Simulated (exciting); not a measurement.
# ZrS2: the S K edge from the Bethe–Salpeter equation, part 2 of 2

Wanted: the near-edge spectrum and the bound core excitons at the S K edge of ZrS2.

exciting sodium; X-ray absorption, core-level Bethe-Salpeter equation, exchange and statically screened direct term, Tamm-Dancoff, all-electron LAPW+lo LDA.

So far. Step 3 (A richer basis for the empty states): Against the first ground state the total energy moves by -12 meV an atom and the gap by 0.00 eV.

## Step 4: Screening, kernels and BSE for S atom 2

The absorber has nearest neighbours 3 Zr at 2.55 Å (site symmetry 3m).

File input.xml:

```
<input>
  <title>ZrS2</title>
  <structure speciespath="." autormt="false" epslat="1.0e-5">
    <crystal>
      <basevect>6.8597040181 0.0000000000 0.0000000000</basevect>
      <basevect>-3.4298520091 5.9406779420 0.0000000000</basevect>
      <basevect>0.0000000000 0.0000000000 11.0548978270</basevect>
    </crystal>
    <species speciesfile="Zr.xml" rmt="2.300">
      <atom coord="0.0000000000 0.0000000000 0.0000000000"/>
    </species>
    <species speciesfile="S.xml" rmt="2.300">
      <atom coord="0.6666666667 0.3333333333 0.7508000000"/>
      <atom coord="0.3333333333 0.6666666667 0.2492000000"/>
    </species>
  </structure>
  <groundstate do="skip" xctype="LDA_PW" ngridk="5 5 2" rgkmax="7" gmaxvr="14" nempty="8" swidth="0.001" maxscl="100" epsengy="1e-5"/>
  <xs xstype="BSE" ngridk="5 5 2" ngridq="5 5 2" vkloff="0.097 0.273 0.493" rgkmax="7" nempty="34" gqmax="3" lmaxapwwf="5" lmaxemat="2" broad="0.01654" tevout="true">
    <energywindow intv="87.401 89.018" points="439"/>
    <screening screentype="full" nempty="55"/>
    <BSE xas="true" xasspecies="2" xasatom="1" xasedge="K" bsetype="singlet" nstlxas="1 30"/>
    <qpointset>
      <qpoint>0 0 0</qpoint>
    </qpointset>
    <plan>
      <doonly task="xsgeneigvec"/>
      <doonly task="writepmatxs"/>
      <doonly task="scrgeneigvec"/>
      <doonly task="scrwritepmat"/>
      <doonly task="screen"/>
      <doonly task="scrcoulint"/>
      <doonly task="exccoulint"/>
    </plan>
  </xs>
</input>
```

File input.xml for the last start (plan only):

```
  <plan>
    <doonly task="bse"/>
  </plan>
```

Started as:

```
$ OMP_NUM_THREADS=1 mpirun -n 4 exciting
$ OMP_NUM_THREADS=4 exciting
```

Numbers of over 12 decimals in the logs are rounded to 6 here.

Log:

```text
| EXCITING SODIUM started for task xsgeneigvec ( 301)                          =
One-shot GS runs for BSE calculations
One-shot GS runs for k+qmt/2 grids
Info(xsgeneigvec): Generating eigenvectors for Q-point      1
Info(xsgeneigvec): Generation of eigenvectors finished
| EXCITING SODIUM started for task writepmatxs ( 320)                          =
Info(writepmatxs): Momentum matrix elements finished
| EXCITING SODIUM started for task scrgeneigvec ( 401)                         =
One-shot GS runs for BSE calculations
One-shot GS runs for k+qmt/2 grids
Info(xsgeneigvec): Generating eigenvectors for Q-point      1
Using screening GS parameters.
Info(xsgeneigvec): Generation of eigenvectors finished
| EXCITING SODIUM started for task scrwritepmat ( 420)                         =
Info(writepmatxs): Momentum matrix elements finished
Info(scrwritepmat): Momentum matrix elements for screening finished
| EXCITING SODIUM started for task screen ( 430)                               =
Info(screenlauncher): Calculating screening for unshifted q-grid.
Info(screenlauncher): Number of q points:      10
Info(screenlauncher): lowest (partially)  unoccupied state:     13
Info(screenlauncher): highest (partially) occupied state  :     12
Info(screenlauncher): number of occupied states considered:   12
Info(screenlauncher): number of unoccupied states considered:   56
Info(screenlauncher): Starting loop over q-points
Info(screenlauncher): Screening for unshifted q-grid finished
Info(screenlauncher): Screening finished
| EXCITING SODIUM started for task scrcoulint ( 440)                           =
Info(scrcoulintlauncher): Setting up screened Coulomb interaction matrix W.
Info(scrcoulintlauncher): Using momentum transfer vectors from list :   1 to  1
Info(scrcoulintlauncher): Calculating screened Coulomb interaction matrix W
Info(scrcoulintlauncher): Momentum transfer list index: iqmt=  1
Info(scrcoulintlauncher): Momentum transfer: vqmtl=   0.000   0.000   0.000
Info(scrcoulintlauncher): Calculating RR block of W
Info(scrcoulint): Inspecting occupations...
Info(setranges_modxs): Number of non-reduced k-points:       50
Info(setranges_modxs): Number of states considered:       47
Info(setranges_modxs): Number of (partially) occupied states:       10
Info(setranges_modxs): Highest (partially) occupied states:       12
Info(setranges_modxs): Number of (partially) unoccupied states:       35
Info(setranges_modxs): Lowest (partially) unoccupied states:       13
Info(scrcoulint): Selecting transitions...
Info(select_transitions): Inspecting transitions in the  band interval:
  lowest occupied state:   1
  highest occupied state:   2
  lowest unoccupied state:  13
  highest unoccupied state:  42
  Opening gap with a scissor of:      0.000/H      0.000/eV
Info(select_transitions): Number of participating transitions:    3000
Info(scrcoulint): Size of file SCCLI will be about     0.068396 GB
Info(scrcoulint): Using q-grid
Info(scrcoulint): Number of reduced q-points:     10
Info(scrcoulint): Number of non-reduced q-points:     50
Info(scrcoulint): Calculating W(G1,G2,qr) fourier coefficients
Info(scrcoulint): Calculating W matrix elements
Info(scrcoulintlauncher): Screened coulomb interaction finished for iqmt=   1
| EXCITING SODIUM started for task exccoulint ( 441)                           =
Info(exccoulintlauncher): Setting up exchange interaction matrix V.
Info(exccoulintlauncher): Using momentum transfer vectors from list :   1 to  1
Info(exccoulintlauncher):Calculating exchange interaction matrix V
Info(exccoulintlauncher): Momentum transfer list index: iqmt=  1
Info(exccoulintlauncher): Momentum transfer: vqmtl=   0.000   0.000   0.000
Info(exccoulintlauncher): Calculating RR block of V
Info(exccoulint): Inspecting occupations...
Info(setranges_modxs): Number of non-reduced k-points:       50
Info(setranges_modxs): Number of states considered:       47
Info(setranges_modxs): Number of (partially) occupied states:       10
Info(setranges_modxs): Highest (partially) occupied states:       12
Info(setranges_modxs): Number of (partially) unoccupied states:       35
Info(setranges_modxs): Lowest (partially) unoccupied states:       13
Info(exccoulint): Selecting transitions...
Info(select_transitions): Inspecting transitions in the  band interval:
  lowest occupied state:   1
  highest occupied state:   2
  lowest unoccupied state:  13
  highest unoccupied state:  42
  Opening gap with a scissor of:      0.000/H      0.000/eV
Info(select_transitions): Number of participating transitions:    3000
Info(exccoulint): Size of file EXCLI will be about     0.068396 GB
Info(exccoulint): Generating plane wave matrix elements for momentum transfer iqmt=   1
  Timing (in seconds)	   :     466.148
Info(exccoulint): Generating V matrix elements
Info(exccoulint): Zeroing Coulomb potential at G+qmt index:  1
Info(exccoulintlauncher): Exchange interaction finished for iqmt=   1
| EXCITING SODIUM started for task bse ( 445)                                  =
Info(bselauncher): Init time:    0.657998
Info(bselauncher): Setting up and diagonalizing BSE Hamiltonian.
Info(bselauncher): Using momentum transfer vectors from list :   1 to  1
Info(bselauncher): Distributing qmt-points over   1 processes.
Info(bselauncher): BSE type: singlet
Info(bselauncher): Momentum transfer list index: iqmt=  1
Info(bselauncher): Momentum transfer: vqmtl=   0.000   0.000   0.000
Info(bse): Inspecting occupations...
Info(setranges_modxs): Number of non-reduced k-points:       50
Info(setranges_modxs): Number of states considered:       47
Info(setranges_modxs): Number of (partially) occupied states:       10
Info(setranges_modxs): Highest (partially) occupied states:       12
Info(setranges_modxs): Number of (partially) unoccupied states:       35
Info(setranges_modxs): Lowest (partially) unoccupied states:       13
Info(select_transitions): Inspecting transitions in the  band interval:
  lowest occupied state:   1
  highest occupied state:   2
  lowest unoccupied state:  13
  highest unoccupied state:  42
  Opening gap with a scissor of:      0.000/H      0.000/eV
Info(select_transitions): Number of participating transitions:    3000
Info(bse): Selecting transitions...
Info(bse):bsegap (eV):  2390.351646
Info(bse): Assembling BSE matrix
  RR/RA blocks of global BSE-Hamiltonian:
  Size of the Hamiltonian:    3000
  Number of k-points:      50
  Distributing matrix to   1 processes
  Local matrix shape   3000 x  3000
Info(bse): max local RAM needed for BSE matrices ~     0.134110 GB
Info(setup_bse_block): Setting up RR part of hamiltonian
Info(setup_bse_block): Singlet spin state
Info(bse): Diagonalizing RR Hamiltonian (TDA)
Info(bse): Invoking Lapack routine ZHEEVR
      3000 eigen solutions found in the interval:
         i1=       1 i2=    3000
Info(bse): Writing excition energies and oscillator strengths to text file.
Info(makespectrum_dist): Making spectrum using formula for coupling with time reversed AR basis.
Info(makespectrum_dist): Using formalism for vanishing momentum transfer.
Info(writederived): Writing quantities derived from the macroscopic dielectric function.
Info(bselauncher): Spectrum finished for iqmt=  1
Info(bselauncher): All done for BSE type singlet
```

The job ended after 11 min (4 MPI ranks of Intel Xeon at 2.70GHz, shared host).

Wall time by task: xsgeneigvec 4.5 s, writepmatxs 7 s, scrgeneigvec 3.2 s, scrwritepmat 4.6 s, screen 41 s, scrcoulint 2 min, exccoulint 7.8 min, bse 26 s.

The S K spectrum of S atom 2 (energy from the Kohn–Sham onset, core level to the lowest empty state found on the meshes used, 2390.32 eV; the ground-state mesh sets it, and the shifted mesh has its lowest transition 0.04 eV above it; Im ε scaled to the maximum of the singlet run; cut below the end of the band set):

| E (eV) | isotropic | ε ⊥ c | ε ∥ c |
| --- | --- | --- | --- |
| -4.5 | 0.02 | 0.02 | 0.03 |
| -4.0 | 0.03 | 0.03 | 0.03 |
| -3.5 | 0.03 | 0.03 | 0.04 |
| -3.0 | 0.04 | 0.04 | 0.05 |
| -2.5 | 0.06 | 0.05 | 0.07 |
| -2.0 | 0.08 | 0.07 | 0.10 |
| -1.5 | 0.12 | 0.10 | 0.17 |
| -1.0 | 0.24 | 0.17 | 0.37 |
| -0.5 | 0.55 | 0.36 | 0.93 |
| 0.0 | 0.76 | 0.69 | 0.92 |
| 0.5 | 0.80 | 0.83 | 0.73 |
| 1.0 | 0.79 | 0.84 | 0.70 |
| 1.5 | 0.75 | 0.75 | 0.74 |
| 2.0 | 0.60 | 0.60 | 0.60 |
| 2.5 | 0.60 | 0.65 | 0.50 |
| 3.0 | 0.97 | 1.13 | 0.67 |
| 3.5 | 0.79 | 0.86 | 0.66 |
| 4.0 | 0.58 | 0.55 | 0.63 |
| 4.5 | 0.45 | 0.37 | 0.59 |
| 5.0 | 0.38 | 0.34 | 0.45 |
| 5.5 | 0.44 | 0.45 | 0.43 |
| 6.0 | 0.58 | 0.65 | 0.46 |
| 6.5 | 0.66 | 0.72 | 0.53 |
| 7.0 | 0.61 | 0.65 | 0.54 |
| 7.5 | 0.70 | 0.73 | 0.64 |
| 8.0 | 0.76 | 0.78 | 0.72 |
| 8.5 | 0.76 | 0.75 | 0.78 |
| 9.0 | 0.69 | 0.68 | 0.71 |
| 9.5 | 0.60 | 0.62 | 0.57 |
| 10.0 | 0.57 | 0.60 | 0.52 |
| 10.5 | 0.58 | 0.59 | 0.56 |
| 11.0 | 0.46 | 0.45 | 0.48 |
| 11.5 | 0.37 | 0.35 | 0.41 |
| 12.0 | 0.33 | 0.32 | 0.35 |
| 12.5 | 0.30 | 0.31 | 0.28 |
| 13.0 | 0.29 | 0.32 | 0.24 |
| 13.5 | 0.32 | 0.34 | 0.29 |
| 14.0 | 0.36 | 0.36 | 0.36 |
| 14.5 | 0.36 | 0.36 | 0.35 |
| 15.0 | 0.33 | 0.35 | 0.29 |
| 15.5 | 0.34 | 0.35 | 0.31 |
| 16.0 | 0.35 | 0.33 | 0.40 |
| 16.5 | 0.35 | 0.30 | 0.44 |
| 17.0 | 0.35 | 0.30 | 0.46 |
| 17.5 | 0.33 | 0.30 | 0.40 |
| 18.0 | 0.33 | 0.31 | 0.36 |
| 18.5 | 0.37 | 0.37 | 0.37 |
| 19.0 | 0.37 | 0.38 | 0.35 |
| 19.5 | 0.37 | 0.39 | 0.34 |
| 20.0 | 0.37 | 0.39 | 0.35 |
| 20.5 | 0.33 | 0.33 | 0.31 |
| 21.0 | 0.32 | 0.34 | 0.28 |

Maxima (height): 0.3 eV (0.80), 3.1 eV (1.00), 6.4 eV (0.66), 8.4 eV (0.77), 10.3 eV (0.58), 16.3 eV (0.36) and 19.9 eV (0.38); 2 lower ones aren't listed.

The Hamiltonian has 3000 rows. The lowest groups of eigenvalues and the brightest ones, on the scale above (the program counts from the shifted mesh's onset, 0.04 eV higher). Core spinors bring spin-forbidden partners, so dark means forbidden by spin or by symmetry, and the shifted mesh splits states that symmetry would keep together:

| energy (eV) | states within 10 meV | relative strength |
| --- | --- | --- |
| -0.392 | 2 | 0.74 |
| -0.272 | 2 | 0.35 |
| -0.185 | 2 | 0.26 |
| -0.142 | 2 | 0.029 |
| -0.116 | 2 | 0.0093 |
| -0.065 | 2 | 0.021 |
| 0.113 | 4 | 0.26 |
| 3.041 | 2 | 0.66 |
| 3.057 | 2 | 1.00 |
| 3.081 | 2 | 0.83 |

## Step 5: Independent particles

Edit input.xml of step 4 so:

```diff
@@ -20,3 +20,3 @@
     <screening screentype="full" nempty="55"/>
-    <BSE xas="true" xasspecies="2" xasatom="1" xasedge="K" bsetype="singlet" nstlxas="1 30"/>
+    <BSE xas="true" xasspecies="2" xasatom="1" xasedge="K" bsetype="IP" nstlxas="1 30"/>
     <qpointset>
@@ -25,9 +25,3 @@
     <plan>
-      <doonly task="xsgeneigvec"/>
-      <doonly task="writepmatxs"/>
-      <doonly task="scrgeneigvec"/>
-      <doonly task="scrwritepmat"/>
-      <doonly task="screen"/>
-      <doonly task="scrcoulint"/>
-      <doonly task="exccoulint"/>
+      <doonly task="bse"/>
     </plan>
```

Started as:

```
$ OMP_NUM_THREADS=4 exciting
```

Log:

```text
| EXCITING SODIUM started for task bse ( 445)                                  =
Info(bselauncher): Init time:    0.814654
Info(bselauncher): Setting up and diagonalizing BSE Hamiltonian.
Info(bselauncher): Using momentum transfer vectors from list :   1 to  1
Info(bselauncher): Distributing qmt-points over   1 processes.
Info(bselauncher): BSE type: IP
Info(bselauncher): Momentum transfer list index: iqmt=  1
Info(bselauncher): Momentum transfer: vqmtl=   0.000   0.000   0.000
Info(bse): Inspecting occupations...
Info(setranges_modxs): Number of non-reduced k-points:       50
[...]
highest unoccupied state:  42
  Opening gap with a scissor of:      0.000/H      0.000/eV
Info(select_transitions): Number of participating transitions:    3000
Info(bse): Selecting transitions...
Info(bse):bsegap (eV):  2390.351646
Info(bse): IP requested, nothing much to do
Info(bse): Writing excition energies and oscillator strengths to text file.
Info(makespectrum_dist): Making spectrum using formula for coupling with time reversed AR basis.
Info(makespectrum_dist): Using formalism for vanishing momentum transfer.
Info(writederived): Writing quantities derived from the macroscopic dielectric function.
Info(bselauncher): Spectrum finished for iqmt=  1
Info(bselauncher): All done for BSE type IP
```

Elapsed: 3 s, on 4 threads.

Maxima (height): 2.0 eV (0.54), 4.1 eV (0.68), 9.2 eV (0.74), 11.0 eV (0.76) and 20.4 eV (0.51); 4 lower ones aren't listed. The spectrum differs from the singlet run by 41 % r.m.s. The highest maximum lies at 11.0 eV (0.76), against 3.1 eV (1.00).

## Step 6: Exchange alone

Edit input.xml of step 5 so:

```diff
@@ -20,3 +20,3 @@
     <screening screentype="full" nempty="55"/>
-    <BSE xas="true" xasspecies="2" xasatom="1" xasedge="K" bsetype="IP" nstlxas="1 30"/>
+    <BSE xas="true" xasspecies="2" xasatom="1" xasedge="K" bsetype="RPA" nstlxas="1 30"/>
     <qpointset>
```

Started as:

```
$ OMP_NUM_THREADS=4 exciting
```

Log:

```text
| EXCITING SODIUM started for task bse ( 445)                                  =
Info(bselauncher): Init time:    0.917358
Info(bselauncher): Setting up and diagonalizing BSE Hamiltonian.
Info(bselauncher): Using momentum transfer vectors from list :   1 to  1
Info(bselauncher): Distributing qmt-points over   1 processes.
Info(bselauncher): BSE type: RPA
Info(bselauncher): Momentum transfer list index: iqmt=  1
Info(bselauncher): Momentum transfer: vqmtl=   0.000   0.000   0.000
Info(bse): Inspecting occupations...
Info(setranges_modxs): Number of non-reduced k-points:       50
[...]
Info(setup_bse_block): Setting up RR part of hamiltonian
Info(setup_bse_block): Using RPA approximation
Info(bse): Diagonalizing RR Hamiltonian (TDA)
Info(bse): Invoking Lapack routine ZHEEVR
      3000 eigen solutions found in the interval:
         i1=       1 i2=    3000
Info(bse): Writing excition energies and oscillator strengths to text file.
Info(makespectrum_dist): Making spectrum using formula for coupling with time reversed AR basis.
Info(makespectrum_dist): Using formalism for vanishing momentum transfer.
Info(writederived): Writing quantities derived from the macroscopic dielectric function.
Info(bselauncher): Spectrum finished for iqmt=  1
Info(bselauncher): All done for BSE type RPA
```

Run time: 34 s. Hardware: 4 threads.

Maxima (height): 2.0 eV (0.54), 4.1 eV (0.68), 9.2 eV (0.74), 11.0 eV (0.76) and 20.4 eV (0.51); 4 lower ones aren't listed. The spectrum is that of the independent-particle run within 1 %.

## Step 7: The levels of theory side by side

| level | curve passes 0.15 (eV) | highest maximum (eV) | its height |
| --- | --- | --- | --- |
| IP | -0.2 | 11.0 | 0.76 |
| RPA | -0.2 | 11.0 | 0.76 |
| singlet | -1.3 | 3.1 | 1.00 |

| E (eV) | IP | RPA | singlet |
| --- | --- | --- | --- |
| -4.0 | 0.02 | 0.02 | 0.03 |
| -3.0 | 0.02 | 0.02 | 0.04 |
| -2.0 | 0.03 | 0.03 | 0.08 |
| -1.0 | 0.06 | 0.06 | 0.24 |
| 0.0 | 0.21 | 0.21 | 0.76 |
| 1.0 | 0.42 | 0.42 | 0.79 |
| 2.0 | 0.54 | 0.54 | 0.60 |
| 3.0 | 0.35 | 0.35 | 0.97 |
| 4.0 | 0.66 | 0.66 | 0.58 |
| 5.0 | 0.47 | 0.47 | 0.38 |
| 6.0 | 0.38 | 0.38 | 0.58 |
| 7.0 | 0.51 | 0.51 | 0.61 |
| 8.0 | 0.57 | 0.57 | 0.76 |
| 9.0 | 0.72 | 0.72 | 0.69 |
| 10.0 | 0.67 | 0.67 | 0.57 |
| 11.0 | 0.76 | 0.76 | 0.46 |
| 12.0 | 0.51 | 0.51 | 0.33 |
| 13.0 | 0.38 | 0.38 | 0.29 |
| 14.0 | 0.40 | 0.40 | 0.36 |
| 15.0 | 0.43 | 0.43 | 0.33 |
| 16.0 | 0.41 | 0.41 | 0.35 |
| 17.0 | 0.42 | 0.42 | 0.35 |
| 18.0 | 0.41 | 0.41 | 0.33 |
| 19.0 | 0.47 | 0.47 | 0.37 |
| 20.0 | 0.49 | 0.49 | 0.37 |
| 21.0 | 0.48 | 0.48 | 0.32 |

## Step 8: Summary of results

- absorber and edge: S K, atom 2
- surroundings: nearest neighbours 3 Zr at 2.55 Å (site symmetry 3m)
- first bright state: -0.39 eV from the Kohn–Sham onset, on this mesh
- highest maximum: 3.1 eV
- cost of the BSE run: 11 min on 4 MPI ranks of Intel Xeon at 2.70GHz, shared host; the last task ran on as many threads

In words: Is a core exciton bound? Undecided on this mesh: the first bright state (over 5 % of the brightest) lies at -0.39 eV from the Kohn–Sham onset. Exchange alone changes the independent-particle spectrum by 0.1 % r.m.s. Binding energies aren't converged on 50 k points, and fine structure above the first lines is partly noise of the mesh. Exchange and the short-range direct term aren't converged in the kernel cutoff. The zero comes from the unshifted 5×5×2 ground-state mesh; it is exact only where the band minimum lies on that mesh. The Kohn–Sham onset, 2390 eV, is no photon energy (tabulated edge of the element: 2472 eV): the scale needs a rigid shift. Bands and screening come from semilocal DFT, whose small gap overscreens. Vibrations and energy-dependent lifetimes are left out. The structure is a published determination, not relaxed.

[Banner, clock and machine lines of the logs are left out without a mark of their own.]

[Logs are printed without paths, hosts, clocks, repeated set-up lines and the standing remarks that a program may print on its own settings, such as how far it seeks lower states.]

[Hosts, paths, dates, database ids (printed as entryN), source tags and the programs' standing remarks are cut or masked in the printed files.]
